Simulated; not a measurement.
## The substitutional impurity I_F in LiF (Fm-3m) at charge −1

How does the lattice of LiF (Fm-3m) respond to I_F at charge −1, and which states lie at the filling edge? The model is a cell of 54 host atoms with 1 F taken out and 1 I put in.

Method: plane-wave PAW DFT, PBEsol; relaxation and single points of a defect supercell at fixed charge in a uniform background.

## (1) The structure

The cell holds 54 atoms: 27 Li, 26 F and 1 I. Cell: a = 8.499 Å, b = 8.499 Å, c = 8.499 Å, α = 60.0°, β = 60.0°, γ = 60.0°. It derives from LiF (space group Fm-3m). Nearest the centre at fractional (0.500, 0.500, 0.500): I28 at 0.00 Å, Li29 at 2.00 Å, Li35 at 2.00 Å, Li51 at 2.00 Å, Li47 at 2.00 Å, Li45 at 2.00 Å, Li33 at 2.00 Å, F12 at 2.83 Å. The cell carries charge −1.

The host's dielectric constants go in as inputs: 2.09 for the electrons alone, 9.46 with the ions, from a response run on this crystal (DFPT, PBEsol) at that run's own cell.

The cell's shortest repeat is 8.5 Å.

Spin is on, and the cell's moment is fixed at 1 μB.

## (2) Relaxation, PBEsol

Random displacements of about 0.05 Å break the site symmetry at the start, so that the relaxation can reach a distorted minimum if there is one. Forces are taken at one point at (¼, ¼, ¼). The cell holds 1 electron more than the neutral one, with a uniform background that keeps it neutral on the whole. The electron count is odd, so at least one spin is unpaired; this run locks the moment at 1 μB.

Input file qm1_M1.relax/input.yaml:

```yaml
crystal:
  lattice:
    - [0.0, 6.00988155, 6.00988155]
    - [6.00988155, 0.0, 6.00988155]
    - [6.00988155, 6.00988155, 0.0]
  atoms:
    - { symbol: Li, position: [0.0, 0.0, 0.0] }
    - { symbol: F, position: [0.16666667, 0.16666667, 0.16666667] }
    - { symbol: Li, position: [0.0, 0.0, 0.33333333] }
    - { symbol: F, position: [0.16666667, 0.16666667, 0.5] }
    - { symbol: Li, position: [0.0, 0.0, 0.66666667] }
    - { symbol: F, position: [0.16666667, 0.16666667, 0.83333333] }
    - { symbol: Li, position: [0.0, 0.33333333, 0.0] }
    - { symbol: F, position: [0.16666667, 0.5, 0.16666667] }
    - { symbol: Li, position: [0.0, 0.33333333, 0.33333333] }
    - { symbol: F, position: [0.16666667, 0.5, 0.5] }
    - { symbol: Li, position: [0.0, 0.33333333, 0.66666667] }
    - { symbol: F, position: [0.16666667, 0.5, 0.83333333] }
    - { symbol: Li, position: [0.0, 0.66666667, 0.0] }
    - { symbol: F, position: [0.16666667, 0.83333333, 0.16666667] }
    - { symbol: Li, position: [0.0, 0.66666667, 0.33333333] }
    - { symbol: F, position: [0.16666667, 0.83333333, 0.5] }
    - { symbol: Li, position: [0.0, 0.66666667, 0.66666667] }
    - { symbol: F, position: [0.16666667, 0.83333333, 0.83333333] }
    - { symbol: Li, position: [0.33333333, 0.0, 0.0] }
    - { symbol: F, position: [0.5, 0.16666667, 0.16666667] }
    - { symbol: Li, position: [0.33333333, 0.0, 0.33333333] }
    - { symbol: F, position: [0.5, 0.16666667, 0.5] }
    - { symbol: Li, position: [0.33333333, 0.0, 0.66666667] }
    - { symbol: F, position: [0.5, 0.16666667, 0.83333333] }
    - { symbol: Li, position: [0.33333333, 0.33333333, 0.0] }
    - { symbol: F, position: [0.5, 0.5, 0.16666667] }
    - { symbol: Li, position: [0.33333333, 0.33333333, 0.33333333] }
    - { symbol: I, position: [0.5, 0.5, 0.5] }
    - { symbol: Li, position: [0.33333333, 0.33333333, 0.66666667] }
    - { symbol: F, position: [0.5, 0.5, 0.83333333] }
    - { symbol: Li, position: [0.33333333, 0.66666667, 0.0] }
    - { symbol: F, position: [0.5, 0.83333333, 0.16666667] }
    - { symbol: Li, position: [0.33333333, 0.66666667, 0.33333333] }
    - { symbol: F, position: [0.5, 0.83333333, 0.5] }
    - { symbol: Li, position: [0.33333333, 0.66666667, 0.66666667] }
    - { symbol: F, position: [0.5, 0.83333333, 0.83333333] }
    - { symbol: Li, position: [0.66666667, 0.0, 0.0] }
    - { symbol: F, position: [0.83333333, 0.16666667, 0.16666667] }
    - { symbol: Li, position: [0.66666667, 0.0, 0.33333333] }
    - { symbol: F, position: [0.83333333, 0.16666667, 0.5] }
    - { symbol: Li, position: [0.66666667, 0.0, 0.66666667] }
    - { symbol: F, position: [0.83333333, 0.16666667, 0.83333333] }
    - { symbol: Li, position: [0.66666667, 0.33333333, 0.0] }
    - { symbol: F, position: [0.83333333, 0.5, 0.16666667] }
    - { symbol: Li, position: [0.66666667, 0.33333333, 0.33333333] }
    - { symbol: F, position: [0.83333333, 0.5, 0.5] }
    - { symbol: Li, position: [0.66666667, 0.33333333, 0.66666667] }
    - { symbol: F, position: [0.83333333, 0.5, 0.83333333] }
    - { symbol: Li, position: [0.66666667, 0.66666667, 0.0] }
    - { symbol: F, position: [0.83333333, 0.83333333, 0.16666667] }
    - { symbol: Li, position: [0.66666667, 0.66666667, 0.33333333] }
    - { symbol: F, position: [0.83333333, 0.83333333, 0.5] }
    - { symbol: Li, position: [0.66666667, 0.66666667, 0.66666667] }
    - { symbol: F, position: [0.83333333, 0.83333333, 0.83333333] }
  host:
    repeats: [3, 3, 3]
    atoms:
      - { symbol: Li, position: [0.0, 0.0, 0.0] }
      - { symbol: F, position: [0.5, 0.5, 0.5] }
total_charge: -1
basis:
  ecutwfc: 420
  xc_grid: 2
hamiltonian:
  xc: pbesol
  pseudopotentials: { kind: paw, paw: { folder: soft_1 }, xc_functional: pbe }
kpoints:
  mp_grid: { grid: [1, 1, 1], shift: [0.25, 0.25, 0.25] }
magnetization:
  spin_polarized: true
  initial_magnetization: 1
  spin_locking: { lock_magnetization: hard }
scf:
  occupations: { method: fixed }
  max_iter: 60
output:
  forces: true
  charged_corrections:
    epsilon: 2.09
    static_epsilon: 9.46
    defect_position: [0.5, 0.5, 0.5]
relax:
  f_tol: 0.02
  max_steps: 80
  random_displacement: { amplitude: 0.05, seed: 5047 }
checkpoint:
  write: "../qm1_M1.relax.run"
  compress: false
  write_wavefunctions: true
  write_every: 100000
```

The run is started by

```console
$ dft run input.yaml --threads 4 --pin off --max-ram 7536MiB --backend cpu --events-out ev --progress --plain --runs-dir out
```

Numbers of over 12 decimals in the logs are rounded to 6 here.

Output:

```text
[... repeated set-up lines and file paths are left out, and long positions are rounded to six places ...]
Engine: dft, aarch64-unknown-linux-gnu
Pseudopotentials: kind: paw
Pseudopotential: Li, paw, valence charge 3, recommended cutoff 420 eV (normal), soft_1/Li.paw
Pseudopotential: F, paw, valence charge 7, recommended cutoff 420 eV (normal), soft_1/F.paw
Pseudopotential: I, paw, valence charge 17, recommended cutoff 420 eV (normal), soft_1/I.paw
Functional definition: PBEsol
  exchange = pbesol_x
  correlation = pbesol_c
Crystal: 54 atoms, lattice volume = 434.138 Å³
Basis set: ecut = 420 eV, 8441 PW (Γ), exchange–correlation on 120×120×120 points (8 copies of the dense FFT grid, shifted against one another)
Bands: 195, of which v1, the nominal top of the filled ones, is band 141 counted from 1 (140 counted from 0)
Symmetry: 1 space group operations
k-points: 1
Non-local potential: Li, projectors of the file, l = 0: 3, l = 1: 2, l = 2: 1
Non-local potential: F, projectors of the file, l = 0: 2, l = 1: 2, l = 2: 1
Non-local potential: I, projectors of the file, l = 0: 2, l = 1: 2, l = 2: 2, l = 3: 1
PAW form: soft (Blöchl's): semilocal exchange-correlation on the pseudo side does not see the compensation charge
PAW frozen core: F, regenerated for the run's functional, and the local potential with it (the file was generated under x = pbe(κ = 0.804, μ = 0.219515), c = pbe(β = 0.066725))
PAW frozen core: I, regenerated for the run's functional, and the local potential with it (the file was generated under x = pbe(κ = 0.804, μ = 0.219515), c = pbe(β = 0.066725))
PAW one-centre angular grid: Li, 110 points (default); XC on 64 Gauss nodes
PAW one-centre angular grid: F, 110 points (default); XC on 64 Gauss nodes
PAW one-centre angular grid: I, 590 points (default); XC on 64 Gauss nodes
Initial density: superposition of atomic densities (chi_scale 0.1, normalization cell, long waves kept (reshape's long-wave potential 0.97 eV rms))
Starting moments: Σ|m| = 1 μB on 54 of 54 sites
Initial wavefunctions: pseudopotential atomic-orbital guess
Functional: x = pbesol(κ = 0.804, μ = 0.123457), c = pbesol(β = 0.046)
SCF iter   1: F=—  HF=-33803.331355 eV  |F-HF|=—  |Δ(HF+E_count)|=         —  Δρ=4.83e-2 (↑4.83e-2 ↓4.81e-2)  dr2=5.98e1  dr2_m=1.07e-1  M=1.000 μB ∫|m|=1.036 μB  β_m=0.30  ethr=3.10e-3  ⟨swp⟩=6.0  Hψ=1342  notcnv=0  defer=104
preconditioner: auto → Resta (q_TF=auto, 2.537 Å⁻¹)  ε∞=3.6  [insulator: Δε(μ)=0.116 eV  Ē_g=14.170 eV  n_scr=112 (ndim 8)  ℏωp=22.8 eV  f_vac=0.000  ε∞_Penn≈3.6]
spin=Collinear: Resta preconditioning applied to the charge; magnetization (m = ρ↑ − ρ↓) channel mixes plain (no charge-response kernel on spin).
SCF iter   2: F=—  HF=-33792.487907 eV  |F-HF|=—  |Δ(HF+E_count)|=    1.08e1  Δρ=2.65e-2 (↑2.60e-2 ↓2.65e-2)  dr2=2.38e1  dr2_m=4.37e-2  M=1.000 μB ∫|m|=1.032 μB  β_m=0.49  ethr=3.10e-3  ⟨swp⟩=4.5  Hψ=718  notcnv=0  defer=101
SCF iter   3: F=—  HF=-33786.693668 eV  |F-HF|=—  |Δ(HF+E_count)|=    5.79e0  Δρ=9.24e-3 (↑9.24e-3 ↓9.24e-3)  dr2=1.54e0  dr2_m=4.80e-2  M=1.000 μB ∫|m|=1.057 μB  β_m=0.55  ethr=3.10e-3  ⟨swp⟩=4.0  Hψ=865  notcnv=0  defer=102
SCF iter   4: F=—  HF=-33786.371951 eV  |F-HF|=—  |Δ(HF+E_count)|=   3.22e-1  Δρ=3.38e-3 (↑3.14e-3 ↓3.38e-3)  dr2=1.69e-1  dr2_m=6.91e-3  M=1.000 μB ∫|m|=1.040 μB  β_m=0.64  ethr=5.46e-4  ⟨swp⟩=2.5  Hψ=584  notcnv=0  defer=103
SCF iter   5: F=—  HF=-33786.370749 eV  |F-HF|=—  |Δ(HF+E_count)|=   1.20e-3  Δρ=1.27e-3 (↑1.18e-3 ↓1.27e-3)  dr2=1.79e-2  dr2_m=3.62e-4  M=1.000 μB ∫|m|=1.031 μB  β_m=0.67  ethr=6.02e-5  ⟨swp⟩=3.5  Hψ=637  notcnv=0  defer=105
SCF iter   6: F=—  HF=-33786.373325 eV  |F-HF|=—  |Δ(HF+E_count)|=   2.58e-3  Δρ=5.13e-4 (↑5.13e-4 ↓4.73e-4)  dr2=2.85e-3  dr2_m=5.87e-5  M=1.000 μB ∫|m|=1.031 μB  β_m=0.74  ethr=6.37e-6  ⟨swp⟩=2.5  Hψ=523  notcnv=0  defer=105
SCF iter   7: F=—  HF=-33786.374215 eV  |F-HF|=—  |Δ(HF+E_count)|=   8.90e-4  Δρ=6.55e-5 (↑6.33e-5 ↓6.55e-5)  dr2=7.25e-5  dr2_m=1.81e-6  M=1.000 μB ∫|m|=1.031 μB  β_m=0.87  ethr=1.01e-6  ⟨swp⟩=2.0  Hψ=471  notcnv=0  defer=105
SCF iter   8: F=—  HF=-33786.374253 eV  |F-HF|=—  |Δ(HF+E_count)|=   3.81e-5  Δρ=4.21e-5 (↑4.01e-5 ↓4.21e-5)  dr2=1.68e-5  dr2_m=1.09e-7  M=1.000 μB ∫|m|=1.031 μB  β_m=0.80  ethr=3.56e-9  ⟨swp⟩=4.0  Hψ=1125  notcnv=0
SCF iter   9: F=-33786.374249 eV  HF=-33786.374251 eV  |F-HF|=1.70e-6  |Δ(HF+E_count)|=   2.56e-6  Δρ=1.49e-5 (↑1.49e-5 ↓1.45e-5)  dr2=2.41e-6  dr2_m=1.79e-8  M=1.000 μB ∫|m|=1.031 μB  ethr=3.56e-9  ⟨swp⟩=3.0  Hψ=902  notcnv=0
SCF 1 converged in 9 iterations: F = -33786.374249 eV  dr2 = 2.41e-6
  greatest PAW one-centre occupation: 1.000 electrons in one spin orbital (limit 2), on the Li atom at site 44 (counted from 0), in its partial waves of l = 0
relax step   1: F+E_penalty+E_count = -33786.37424895 eV  Δ(F+E_penalty+E_count) = +0.000e0 eV  max|allowed force component| = 6.623e0 eV/Å  Δτ_max = 0.0000 Å  (9 SCF iters, dr2 threshold 1.00e-5 eV, accepted)
[... the SCF cycles and remarks between the steps are left out from here to the last step ...]
relax step   2: F+E_penalty+E_count = -33790.28191401 eV  Δ(F+E_penalty+E_count) = -3.908e0 eV  max|allowed force component| = 2.670e0 eV/Å  Δτ_max = 0.1884 Å  (6 SCF iters, dr2 threshold 1.00e-4 eV, accepted)
relax step   3: F+E_penalty+E_count = -33791.58254796 eV  Δ(F+E_penalty+E_count) = -1.301e0 eV  max|allowed force component| = 1.339e-1 eV/Å  Δτ_max = 0.1985 Å  (6 SCF iters, dr2 threshold 1.00e-4 eV, accepted)
relax step   4: F+E_penalty+E_count = -33791.62548994 eV  Δ(F+E_penalty+E_count) = -4.294e-2 eV  max|allowed force component| = 4.972e-2 eV/Å  Δτ_max = 0.1942 Å  (7 SCF iters, dr2 threshold 1.12e-6 eV, accepted)
relax step   5: F+E_penalty+E_count = -33791.62731788 eV  Δ(F+E_penalty+E_count) = -1.828e-3 eV  max|allowed force component| = 4.244e-2 eV/Å  Δτ_max = 0.0303 Å  (6 SCF iters, accepted)
SCF iter   1: F=—  HF=-33791.626119 eV  |F-HF|=—  |Δ(HF+E_count)|=         —  Δρ=9.44e-4 (↑8.69e-4 ↓9.44e-4)  dr2=5.01e-3  dr2_m=2.34e-5  M=1.000 μB ∫|m|=1.030 μB  β_m=0.30  ethr=1.81e-5  ⟨swp⟩=6.0  Hψ=740  notcnv=0  defer=105
SCF iter   2: F=—  HF=-33791.627284 eV  |F-HF|=—  |Δ(HF+E_count)|=   1.16e-3  Δρ=6.80e-4 (↑6.24e-4 ↓6.80e-4)  dr2=2.70e-3  dr2_m=1.25e-5  M=1.000 μB ∫|m|=1.030 μB  β_m=0.65  ethr=1.78e-6  ⟨swp⟩=1.0  Hψ=406  notcnv=0  defer=105
SCF iter   3: F=—  HF=-33791.628583 eV  |F-HF|=—  |Δ(HF+E_count)|=   1.30e-3  Δρ=5.94e-5 (↑5.94e-5 ↓5.91e-5)  dr2=4.07e-5  dr2_m=2.54e-7  M=1.000 μB ∫|m|=1.030 μB  β_m=0.61  ethr=9.62e-7  ⟨swp⟩=2.0  Hψ=580  notcnv=0  defer=105
SCF iter   4: F=—  HF=-33791.629155 eV  |F-HF|=—  |Δ(HF+E_count)|=   5.72e-4  Δρ=2.58e-5 (↑2.55e-5 ↓2.58e-5)  dr2=6.54e-6  dr2_m=6.32e-8  M=1.000 μB ∫|m|=1.030 μB  β_m=0.80  ethr=1.45e-8  ⟨swp⟩=2.0  Hψ=491  notcnv=0  defer=105
SCF iter   5: F=—  HF=-33791.629159 eV  |F-HF|=—  |Δ(HF+E_count)|=   3.49e-6  Δρ=5.26e-6 (↑4.91e-6 ↓5.26e-6)  dr2=3.63e-7  dr2_m=3.06e-9  M=1.000 μB ∫|m|=1.030 μB  β_m=0.88  ethr=2.33e-9  ⟨swp⟩=2.0  Hψ=575  notcnv=0  defer=105
SCF iter   6: F=-33791.629159 eV  HF=-33791.629159 eV  |F-HF|=1.34e-9  |Δ(HF+E_count)|=   2.03e-7  Δρ=1.36e-6 (↑1.36e-6 ↓1.34e-6)  dr2=2.13e-8  dr2_m=1.99e-10  M=1.000 μB ∫|m|=1.030 μB  ethr=3.56e-11  ⟨swp⟩=4.0  Hψ=966  notcnv=0
SCF 6 converged in 6 iterations: F = -33791.629159 eV  dr2 = 2.13e-8
relax step   6: F+E_penalty+E_count = -33791.62915907 eV  Δ(F+E_penalty+E_count) = -1.841e-3 eV  max|allowed force component| = 6.681e-3 eV/Å  Δτ_max = 0.0241 Å  (6 SCF iters, accepted)
NSCF: frozen V_eff on 1 k-points
the band table was solved once a step of the walk had ended and its energy, with any forces and stress, was formed, with the checks that follow a solve (1895 applications of the Hamiltonian). They found nothing against the state; [...]
SCF converged after 6 iterations
Stability checked in part: among states of this total moment the steps that led to this state did not find it unstable. No probe was made; neither looks for a lower state of another moment (fixed_total_moment; see scf.lower_state_search)
Magnetization: 1.0000 μB (141.0000 up, 140.0000 down)
Absolute magnetization: 1.0333 μB (∫|ρ↑−ρ↓|, with the PAW one-centre terms)
Spin contamination: 0.0005 ħ² per cell (⟨S²⟩ above its minimum at these occupations)
Per-site moments (μB) at R_I (Å): [(0.00511596, 0.794413), (0.0037248, 0.817080), (0.00589007, 0.786395), [... 51 left out ...]
Free energy (F): -33791.629159 eV
Harris-Foulkes:  -33791.629159 eV  (|F-HF|=1.34e-9)
Internal energy: -33791.629159 eV  (E = F + TS)
E sigma→0 (E₀):  -33791.629159 eV
Fermi energy:    11.126519 (↑ 11.126519, ↓ 4.374223) eV
--- Per-component energies (eV) ---
  E_band       = -3278.654421
  E_kinetic    = 5832.413717
  E_local      = -18387.904484  (includes V_loc(G=0)·N_el)
  E_nonlocal   = 1882.223305
  E_hartree    = 6553.835215
  E_xc         = -2366.890616
  E_vxc        = -3031.135060  (∫ρ·V_xc dr)
  E_paw        = -10478.618642  (= ΣΔE_a)
  E_vpaw       = -2681.948161  (= ΣTr[D̂ρ^β])
  E_aug_tail   = 0.023070  (compensation charges beyond the density's cutoff)
  E_ewald      = -16828.226368
  E_core_change = 1.515645  (= ΣΔE_core)
  E_smearing   = -0.000000  (= −TS)
  E_closure    = 0.000000  (closes the sum)
  E_deformation_potential = -16.635215  (in the stress; not in F)
  Σ components = -33791.629159   (vs F -33791.629159, Δ=0.00e0)
--- Forces (eV/Å), atoms counted from 1 ---
  atom   1  Li     0.00018246     0.00004222    -0.00024872
  atom   2  F     -0.00246023    -0.00050150    -0.00059879
  [... 7 atoms left out ...]
  atom  10  F     -0.00004030    -0.00638085     0.00583752
  [... 13 atoms left out ...]
  atom  24  F      0.00127999     0.00287053     0.00248982
  [... 3 atoms left out ...]
  atom  28  I      0.00068002     0.00002887     0.00007244
  atom  29  Li     0.00093557     0.00193005     0.00109899
  [... 2 atoms left out ...]
  atom  32  F     -0.00128090    -0.00295483    -0.00225763
  atom  33  Li    -0.00082243     0.00523884    -0.00130124
  [... 1 atom left out ...]
  atom  35  Li    -0.00434618    -0.00058498     0.00036269
  [... 9 atoms left out ...]
  atom  45  Li     0.00357025     0.00087535    -0.00092684
  [... 1 atom left out ...]
  atom  47  Li     0.00051092    -0.00557710     0.00100289
  [... 3 atoms left out ...]
  atom  51  Li    -0.00104094    -0.00156717    -0.00013041
  [... 3 atoms left out ...]
  max |Σ_I F_I| component: 1.91e-6 eV/Å
--- Charged-cell corrections in eV (Makov–Payne, q = -1.000 e, ε = 9.460) ---
  F (periodic)     = -33791.629159  (uncorrected; the corrections below are reported, never added to it)
  E_corr1          = +0.290309  (monopole, q²α_M/2εL)
  F Makov-Payne    = -33791.338850  (F + E_corr1; no measured alignment; for a localised charge, not one spread in a band: unchecked)
  no potential alignment in this run, which stands beside a crystal: run the host's input off dft write-host-input, and read the two finished runs by dft place-levels (neither reads a slab, a wire or a sheet, whose cell leaves a vacuum)
--- Band table (eV) ---
  k-point 0 ↑: bands = ["-38.5475", "-38.5462", "-38.5315", "-38.5241", [... 187 left out ...] "19.0764", "19.1235", "19.2872", "19.3954"]
  k-point 0 ↓: bands = ["-38.5339", "-38.5323", "-38.5167", "-38.5096", [... 187 left out ...] "19.2127", "19.2404", "19.3976", "19.4962"]
--- Relaxed structure (6 steps of the walk, 6 accepted, 0 SCFs on fresh bases) ---
  F+E_penalty+E_count = -33791.62915907 eV   max|allowed force component| = 6.681e-3 eV/Å
  atoms:
    - { symbol: Li, position: [9.004394392800492e-5, -0.000224, 0.000290] }
    - { symbol: F, position: [0.166471, 0.167509, 0.165622] }
    [... 7 atoms left out ...]
    - { symbol: F, position: [0.153542, 0.495162, 0.503676] }
    [... 13 atoms left out ...]
    - { symbol: F, position: [0.506372, 0.150971, 0.845835] }
    [... 3 atoms left out ...]
    - { symbol: I, position: [0.500080, 0.499629, 0.500249] }
    - { symbol: Li, position: [0.304708, 0.304318, 0.673428] }
    [... 2 atoms left out ...]
    - { symbol: F, position: [0.493878, 0.848604, 0.154769] }
    - { symbol: Li, position: [0.304949, 0.715666, 0.304429] }
    [... 1 atom left out ...]
    - { symbol: Li, position: [0.305090, 0.674924, 0.715950] }
    [... 9 atoms left out ...]
    - { symbol: Li, position: [0.695269, 0.325171, 0.283883] }
    [... 1 atom left out ...]
    - { symbol: Li, position: [0.695218, 0.284230, 0.696088] }
    [... 3 atoms left out ...]
    - { symbol: Li, position: [0.695162, 0.695358, 0.326895] }
    [... 3 atoms left out ...]
```

Elapsed: 50 s, on 4 threads of Arm Neoverse V1, shared host; peak memory 1.3 GiB; 3.2 min of CPU time.

Step by step:

| step | energy less that of the first step (eV) | largest force component (eV/Å) |
| --- | --- | --- |
| 1 | 0.0000 | 6.6228 |
| 2 | -3.9077 | 2.6699 |
| 3 | -5.2083 | 0.1339 |
| 4 | -5.2512 | 0.0497 |
| 5 | -5.2531 | 0.0424 |
| 6 | -5.2549 | 0.0067 |

The atoms that moved most (Å, from the sites as typed, ahead of the random displacement):

| atom | dx | dy | dz | length |
| --- | --- | --- | --- | --- |
| Li29 | -0.134 | -0.133 | -0.346 | 0.394 |
| Li51 | 0.133 | 0.131 | 0.344 | 0.392 |
| Li45 | -0.347 | -0.127 | 0.123 | 0.389 |
| Li33 | 0.120 | -0.346 | 0.124 | 0.387 |
| Li47 | -0.119 | 0.347 | -0.123 | 0.386 |
| Li35 | 0.345 | 0.125 | -0.120 | 0.386 |
| F24 | -0.020 | 0.112 | -0.055 | 0.126 |
| F32 | 0.020 | -0.110 | 0.056 | 0.125 |

The largest force component ends at 0.0067 eV/Å, within the tolerance of 0.02 eV/Å. The energy fell by 5.25 eV, counted from the randomly displaced start.

Neighbours of I28 at the end:

| atom | distance (Å) |
| --- | --- |
| Li29 | 2.356 |
| Li45 | 2.356 |
| Li47 | 2.356 |
| Li33 | 2.356 |
| Li35 | 2.356 |
| Li51 | 2.356 |
| F40 | 2.949 |
| F12 | 2.949 |
| F44 | 2.950 |
| F10 | 2.950 |
| F16 | 2.950 |
| F46 | 2.950 |
| F22 | 2.950 |
| F26 | 2.950 |
| F24 | 2.951 |
| F30 | 2.951 |

(Part 1 of 2 ends here.)

[Logs are printed without paths, hosts, clocks, repeated set-up lines and the standing remarks that a program may print on its own settings, such as how far it seeks lower states.]

[Hosts, paths, dates, database ids (printed as entryN), source tags and the programs' standing remarks are cut or masked in the printed files.]

[A defect's name tells the site on which it was built; relaxed atoms can leave that site.]

[For some hosts the program warned that the k-mesh of the response run may be too coarse for force constants and the static dielectric constant; such warnings are not shown here.]
